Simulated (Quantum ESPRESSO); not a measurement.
## BaF2 (Frankdicksonite): pressure against volume, fitted and tested on a withheld row

System: BaF2 (Frankdicksonite), 1 Ba and 2 F in the cell, space group Fm-3m. From the study “BaF2 (Frankdicksonite): from Born charge to LO-TO splitting”.

Method: DFT PBE, scalar-relativistic, plane waves, GBRV ultrasoft pseudopotentials (Quantum ESPRESSO 7.5). Settings shared by all rows: cutoff 55 Ry, 8×8×8 k-mesh, fixed occupations, SCF threshold 1.00e-12 Ry.

Each row is one run; the cell is scaled evenly and the fractional positions agree within 0.0002.

The table, with one value held back (times on 4 MPI ranks of Arm Neoverse V2, shared host):

| volume (Å³/atom) | pressure (GPa) | time |
| --- | --- | --- |
| 19.323 | 3.853 | 13 s |
| 19.94 | 1.749 | 13 s |
| 20.557 | ? | 14 s |
| 21.174 | -1.503 | 15 s |
| 21.79 | -2.750 | 18 s |

**Question.** Choose a law, fit it, and give the withheld pressure (volume = 20.557 Å³/atom).

**Law.** The bulk modulus is B = −dP/d ln V, and it changes with volume, so the pressure is fitted as a parabola in u = ln(V/20.557). In symbols, P = c0 + c1 u + c2 u², with pressure in GPa.

**Fit.** Least squares on 4 rows gives c0 = -0.019632, c1 = -54.3891 and c2 = 130.662.

| volume (Å³/atom) | u | computed | fit | computed − fit |
| --- | --- | --- | --- | --- |
| 19.323 | -0.061905 | 3.853 | 3.8481 | 0.0049 |
| 19.94 | -0.030474 | 1.749 | 1.7591 | -0.0101 |
| 21.174 | 0.029572 | -1.503 | -1.5138 | 0.0108 |
| 21.79 | 0.05825 | -2.750 | -2.7444 | -0.0056 |

At V = 20.557, where u = 0, the slope gives B = −dP/d ln V = 54.4 GPa. The fit crosses zero pressure at u = -3.6e-4, V = 20.55 Å³/atom.

**Prediction.** At volume = 20.557 Å³/atom, u = 0, so the law predicts -0.0196 GPa. The computed value is -0.018 GPa, 0.0016 above the prediction. The row lies between fitted rows, so this is an interpolation.

[Hosts, paths, dates, database ids (printed as entryN), source tags and the programs' standing remarks are cut or masked in the printed files.]
